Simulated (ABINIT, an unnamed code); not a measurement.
# How the form of the self-energy moves the gap of GaP (F-43m), part 2 of 2

Wanted: the gap of GaP (F-43m) under several approximations, with cost.

ABINIT 10.8.3.22 (patched build); PBE and many-body steps on it, plane waves. Known limits of the many-body steps: not at the basis limit; exchange with frozen shells missing; no spin-orbit coupling; coarse k mesh.

So far. Step 5 (G0W0, Engel-Farid plasmon pole): Against G0W0 in ABINIT (4×4×4 mesh, 46 bands, screening to 114.3 eV, Godby-Needs plasmon pole), the gap moves by +0.020 eV. Step 6 (G0W0, von der Linden-Horsch plasmon pole): Against G0W0 in ABINIT (4×4×4 mesh, 46 bands, screening to 114.3 eV, Godby-Needs plasmon pole), the gap moves by −0.020 eV.

**7. One-shot COHSEX**

This step: one-shot COHSEX on PBE, plane waves, norm-conserving pseudopotentials.

run.abi

```
acell 3*1.0 Angstrom
rprim 
  0.000000000000 2.725250000000 2.725250000000
  2.725250000000 0.000000000000 2.725250000000
  2.725250000000 2.725250000000 0.000000000000
ntypat 2
znucl 31 15
natom 2
typat 1 2
xred 
  0.000000000000 0.000000000000 0.000000000000
  0.250000000000 0.250000000000 0.250000000000
pp_dirpath "pseudos"
pseudos "Ga.upf, P.upf"
ecut 36
ngkpt 4 4 4
nshiftk 1
shiftk 0 0 0
kptopt 1
chksymbreak 0
istwfk *1
occopt 1
irdwfk 1
optdriver 4
nband 46
gwcalctyp 7
ecutsigx 36
symsigma 1
nkptgw 2
kptgw 
  0.0000000000 0.0000000000 0.0000000000
  0.5000000000 0.5000000000 0.0000000000
bdgw 
  7 13
  8 11
ecuteps 4.2
irdscr 1
indata_prefix "in"
outdata_prefix "out"
tmpdata_prefix "tmp"
```

Command:

```sh
> abinit run.abi > log
```

Numbers of over 12 decimals in the logs are rounded to 6 here.

What it wrote:

```text
.Version 10.8.3.22 of ABINIT. v10.8.2 released Aug 2026.

 Symmetries : space group F-4 3 m (#216); Bravais cF (face-center cubic)
[... echo of the input left out ...]
== DATASET  1 ==================================================================
-   mpi_nproc: 1, omp_nthreads: -1 (-1 if OMP is not activated)

--- !DatasetInfo
iteration_state: {dtset: 1, }
dimensions: {natom: 2, nkpt: 8, mband: 46, nsppol: 1, nspinor: 1, nspden: 1, mpw: 2832, }
cutoff_energies: {ecut:  36.0, pawecutdg:  -1.0, }
[...]
Band     E0 <VxcDFT>   SigX SigC(E0)      Z dSigC/dE  Sig(E)    E-E0       E
[...]
10   6.010  -9.355  -5.501  -5.205   1.000   0.000 -10.706  -1.351   4.658
       11   6.179 -10.511  -6.390  -5.466   1.000   0.000 -11.856  -1.345   4.834

== END DATASET(S) ==============================================================
================================================================================

 -outvars: echo values of variables after computation  --------
           etotal      0.0000000000E+00
            nband          46
             nkpt           8
          spgroup         216
 [... the other variables as echoed above ...]

 Calculation completed.
```

Numbers from this step:

```yaml
quasiparticle_gap_on_the_points_computed: 2.626 eV
starting_gap_on_the_mesh: 1.653 eV
k_of_the_valence_top: 0, 0, 0
k_of_the_conduction_bottom: 0.5, 0.5, 0
least_direct_quasiparticle_gap_on_the_computed_points: 2.629 eV
```

Against G0W0 in ABINIT (4×4×4 mesh, 46 bands, screening to 114.3 eV, Godby-Needs plasmon pole), the gap moves by +0.611 eV.

**8. One-shot Hartree-Fock**

This step: one-shot Hartree-Fock on PBE, plane waves, norm-conserving pseudopotentials.

Edit run.abi of step 7 so:

```diff
@@ -24,4 +24,4 @@
 optdriver 4
-nband 46
-gwcalctyp 7
+nband 13
+gwcalctyp 5
 ecutsigx 36
@@ -35,4 +35,4 @@
   8 11
-ecuteps 4.2
-irdscr 1
+ixc_sigma 40
+fftgw 31
 indata_prefix "in"
```

Command:

```sh
> abinit run.abi > log
```

What it wrote:

```text
.Version 10.8.3.22 of ABINIT. v10.8.2 released Aug 2026.

 Symmetries : space group F-4 3 m (#216); Bravais cF (face-center cubic)
[... echo of the input left out ...]
== DATASET  1 ==================================================================
-   mpi_nproc: 1, omp_nthreads: -1 (-1 if OMP is not activated)

--- !DatasetInfo
iteration_state: {dtset: 1, }
dimensions: {natom: 2, nkpt: 8, mband: 13, nsppol: 1, nspinor: 1, nspden: 1, mpw: 2832, }
cutoff_energies: {ecut:  36.0, pawecutdg:  -1.0, }
[...]
Band     E0 <VxcDFT>   SigX SigC(E0)      Z dSigC/dE  Sig(E)    E-E0       E
[...]
10   6.010  -9.355  -5.501   0.000   1.000   0.000  -5.501   3.854   9.864
       11   6.179 -10.511  -6.390   0.000   1.000   0.000  -6.390   4.121  10.300

== END DATASET(S) ==============================================================
================================================================================

 -outvars: echo values of variables after computation  --------
           etotal      0.0000000000E+00
            nband          13
             nkpt           8
          spgroup         216
 [... the other variables as echoed above ...]

 Calculation completed.
```

This step gave:

| Item | Value |
| --- | --- |
| quasiparticle gap on the points computed | 7.32 eV |
| starting gap on the mesh | 1.653 eV |
| k of the valence top | 0, 0, 0 |
| k of the conduction bottom | 0.5, 0.5, 0 |
| least direct quasiparticle gap on the computed points | 8.03 eV |

Against G0W0 in ABINIT (4×4×4 mesh, 46 bands, screening to 114.3 eV, Godby-Needs plasmon pole), the gap moves by +5.305 eV.

**9. Screening, 4×4×4 mesh, 46 bands, screening to 114.3 eV**

This step: RPA screening on PBE, plane waves, norm-conserving pseudopotentials.

Edit run.abi of step 8 so:

```diff
@@ -23,16 +23,14 @@
 irdwfk 1
-optdriver 4
-nband 13
-gwcalctyp 5
-ecutsigx 36
-symsigma 1
-nkptgw 2
-kptgw 
-  0.0000000000 0.0000000000 0.0000000000
-  0.5000000000 0.5000000000 0.0000000000
-bdgw 
-  7 13
-  8 11
-ixc_sigma 40
-fftgw 31
+optdriver 3
+nband 46
+ecuteps 4.2
+inclvkb 2
+awtr 1
+symchi 1
+gwcalctyp 2
+nfreqre 16
+freqremax 40 eV
+nfreqim 8
+spmeth 1
+nomegasf 120
 indata_prefix "in"
```

Command:

```sh
> abinit run.abi > log
```

What it wrote:

```text
.Version 10.8.3.22 of ABINIT. v10.8.2 released Aug 2026.

 Symmetries : space group F-4 3 m (#216); Bravais cF (face-center cubic)
[... echo of the input left out ...]
== DATASET  1 ==================================================================
-   mpi_nproc: 1, omp_nthreads: -1 (-1 if OMP is not activated)

--- !DatasetInfo
iteration_state: {dtset: 1, }
dimensions: {natom: 2, nkpt: 8, mband: 46, nsppol: 1, nspinor: 1, nspden: 1, mpw: 2832, }
cutoff_energies: {ecut:  36.0, pawecutdg:  -1.0, }
electrons: {nelect:   1.80000000E+01, charge:   0.00000000E+00, occopt:   1.00000000E+00, tsmear:   1.00000000E-02, }

 SCREENING: Calculation of the susceptibility and dielectric matrices

 Based on a program developped by R.W. Godby, V. Olevano, G. Onida, and L. Reining.
 Incorporated in ABINIT by V. Olevano, G.-M. Rignanese, and M. Torrent.
.Using double precision arithmetic ; gwpc =  8

[... cell and pseudopotentials left out ...]
--------------------------------------------------------------------------------

 ==== K-mesh for the wavefunctions ====
 Number of points in the irreducible wedge :     8
[... list of points left out ...]
 Together with 24 symmetry operations and time-reversal symmetry
 yields    64 points in the full Brillouin Zone.

 ==== Q-mesh for the screening function ====
 Number of points in the irreducible wedge :     8
[... list of points left out ...]
 Together with 24 symmetry operations and time-reversal symmetry
 yields    64 points in the full Brillouin Zone.

 setmesh: FFT mesh size selected  =    25x   25x   25
          total number of points  =        15625

 vcoul_init : cutoff-mode = AUXILIARY_FUNCTION
 q-points for optical limit:   1
     1)      0.000010    0.000020    0.000030

- screening: taking advantage of time-reversal symmetry
- Maximum band index for partially occupied states nbvw = 9
- Remaining bands to be divided among processors   nbcw = 37
- Number of bands treated by each node ~37

 Number of electrons calculated from density =   18.0000; Expected =   18.0000
 average of density, n =  0.065891
 r_s =    1.5359
 omega_plasma =   24.7610 [eV]

 calculating chi0 at frequencies [eV] :
  1    0.000000E+00    0.000000E+00
  2    2.666667E+00    0.000000E+00
  3    5.333333E+00    0.000000E+00
[...]
23    0.000000E+00    6.306208E+01
 24    0.000000E+00    8.879210E+01

--------------------------------------------------------------------------------
  q-point number  1        q = ( 0.000000, 0.000000, 0.000000) [r.l.u.]
--------------------------------------------------------------------------------
[... chi0 elements left out ...]
  [... further frequencies ...]

 No. of calculated frequencies >  15, stop printing
 For q-point:  0.000010 0.000020 0.000030
  dielectric constant =  18.1073
  dielectric constant without local fields =  19.6957

  Average fulfillment of the sum rule on Im[epsilon] for q-point    1 :     42.67  [%]
[... wings left out ...]
  q-point number  2        q = ( 0.250000, 0.000000, 0.000000) [r.l.u.]
--------------------------------------------------------------------------------
[... chi0 elements left out ...]
  [... further frequencies ...]

 No. of calculated frequencies >  15, stop printing
  Average fulfillment of the sum rule on Im[epsilon] for q-point    2 :     54.72  [%]

 [... 6 further q-points ...]
```

This step gave:

```yaml
eps_infinity_with_local_fields_on_this_mesh_along_the_program_s_q_direction: 18.11
the_same_without_local_fields: 19.70
plasma_frequency: 24.76 eV
plane_waves_in_the_screening_matrix: 113
```

**10. G0W0, contour deformation**

This step: G0W0 on PBE, plane waves, norm-conserving pseudopotentials.

Edit run.abi of step 9 so:

```diff
@@ -23,14 +23,16 @@
 irdwfk 1
-optdriver 3
+optdriver 4
 nband 46
+gwcalctyp 2
+ecutsigx 36
+symsigma 1
+nkptgw 2
+kptgw 
+  0.0000000000 0.0000000000 0.0000000000
+  0.5000000000 0.5000000000 0.0000000000
+bdgw 
+  7 13
+  8 11
 ecuteps 4.2
-inclvkb 2
-awtr 1
-symchi 1
-gwcalctyp 2
-nfreqre 16
-freqremax 40 eV
-nfreqim 8
-spmeth 1
-nomegasf 120
+irdscr 1
 indata_prefix "in"
```

Command:

```sh
> abinit run.abi > log
```

What it wrote:

```text
.Version 10.8.3.22 of ABINIT. v10.8.2 released Aug 2026.

 Symmetries : space group F-4 3 m (#216); Bravais cF (face-center cubic)
[... echo of the input left out ...]
== DATASET  1 ==================================================================
-   mpi_nproc: 1, omp_nthreads: -1 (-1 if OMP is not activated)

--- !DatasetInfo
iteration_state: {dtset: 1, }
dimensions: {natom: 2, nkpt: 8, mband: 46, nsppol: 1, nspinor: 1, nspden: 1, mpw: 2832, }
cutoff_energies: {ecut:  36.0, pawecutdg:  -1.0, }
[...]
Band     E0 <VxcDFT>   SigX SigC(E0)      Z dSigC/dE  Sig(E)    E-E0       E
[...]
11   6.179 -10.511  -6.390  -3.643   0.784  -0.276 -10.136   0.375   6.554
       11   0.000   0.000   0.000   0.000   0.000   0.000   0.000   0.000   0.000

== END DATASET(S) ==============================================================
================================================================================

 -outvars: echo values of variables after computation  --------
           etotal      0.0000000000E+00
            nband          46
             nkpt           8
          spgroup         216
 [... the other variables as echoed above ...]

 Calculation completed.
```

This step gave:

- G0W0 gap on the points computed: 2.026 eV
- starting gap on the mesh: 1.653 eV
- k of the valence top: 0, 0, 0
- k of the conduction bottom: 0.5, 0.5, 0
- least direct G0W0 gap on the computed points: 2.324 eV

Against G0W0 in ABINIT (4×4×4 mesh, 46 bands, screening to 114.3 eV, Godby-Needs plasmon pole), the gap moves by +0.011 eV.

**11. The runs together**

```
                                     run   mesh  bands  screening cutoff (eV)  DFT gap (eV)  gap on the mesh (eV)  direct (eV)  ε∞ used
          G0W0, Godby-Needs plasmon pole  4×4×4     46                  114.3         1.653                 2.015        2.366    17.98
          G0W0, Engel-Farid plasmon pole  4×4×4     46                  114.3         1.653                 2.035        2.299    17.98
G0W0, von der Linden-Horsch plasmon pole  4×4×4     46                  114.3         1.653                 1.995        2.370    17.98
                         one-shot COHSEX  4×4×4     46                  114.3         1.653                 2.626        2.629    17.98
                   one-shot Hartree-Fock  4×4×4      -                      -         1.653                 7.320        8.030        -
               G0W0, contour deformation  4×4×4     46                  114.3         1.653                 2.026        2.324    18.11
```

**12. What came out**

```yaml
g0w0_godby_needs_plasmon_pole: 2.015 eV
g0w0_engel_farid_plasmon_pole: 2.035 eV
g0w0_von_der_linden_horsch_plasmon_pole: 1.995 eV
one_shot_cohsex: 2.626 eV
one_shot_hartree_fock: 7.320 eV
g0w0_contour_deformation: 2.026 eV
known_limits: not at the basis limit; exchange with frozen shells missing; no spin-orbit coupling; coarse k mesh
```

What this shows: G0W0, Engel-Farid plasmon pole: +0.020 eV against G0W0, Godby-Needs plasmon pole. G0W0, von der Linden-Horsch plasmon pole: −0.020 eV against G0W0, Godby-Needs plasmon pole. One-shot COHSEX: +0.611 eV against G0W0, Godby-Needs plasmon pole. One-shot Hartree-Fock: +5.305 eV against G0W0, Godby-Needs plasmon pole. G0W0, contour deformation: +0.011 eV against G0W0, Godby-Needs plasmon pole. Bare exchange alone opens the gap to 7.32 eV; against G0W0, correlation takes back 5.30 eV. Static COHSEX lies above G0W0: it lacks the factor Z and overstates the Coulomb hole of the filled states. Against experiment, by G0W0, Godby-Needs plasmon pole: the gap of 2.02 eV lies −0.23 eV from the measured 2.25 ± 0.04 eV (indirect, 300 K, on Si, 2020). These are gaps on the mesh, at modest bands and cutoff. The calculation has static nuclei and no excitons; a measured gap holds zero-point and thermal motion, which mostly lowers it. Bands and cutoff are finite, so the gap is not at the basis limit. The miss can reach some tenths of an eV and take either sign; the mesh is an error of its own. In the G0W0 runs levels were corrected at 2 k points alone, so a gap called «on the mesh» is the least over those, and an edge elsewhere would be missed. A denser mesh or path gives a starting gap of 1.59 eV: the GW mesh misses a band edge, so its gaps are not the fundamental one. The 4×4×4 mesh is coarse for this cell, which bears on the long-range parts of exchange and screening. The norm-conserving file of at least one element keeps a d shell over frozen s and p shells of the same row. Exchange with those shells is missing from the self-energy, an error of 0.3 to 0.9 eV in cases checked, whose sign depends on which edge lies on those atoms. The many-body steps are scalar-relativistic: spin-orbit coupling is not in them.

[Paths, hosts, dates, memory and timing lines, banners, echoed tables and standing remarks are left out of the program output.]

[Logs are printed without paths, hosts, clocks, repeated set-up lines and the standing remarks that a program may print on its own settings, such as how far it seeks lower states.]

[Runs of the session that timed out or met a known fault of the program may be left out.]

[Hosts, paths, dates, database ids (printed as entryN), source tags and the programs' standing remarks are cut or masked in the printed files.]

[G0W0 gaps are taken among the corrected bands and points alone; a level outside them can change the order at an edge.]

[Where the unnamed code stands beside ABINIT at settings called matched, ABINIT's density can come from a denser mesh and the files from another edition; pairs whose starting gaps differed by over 0.03 eV were left out, so agreement reads better than it is.]
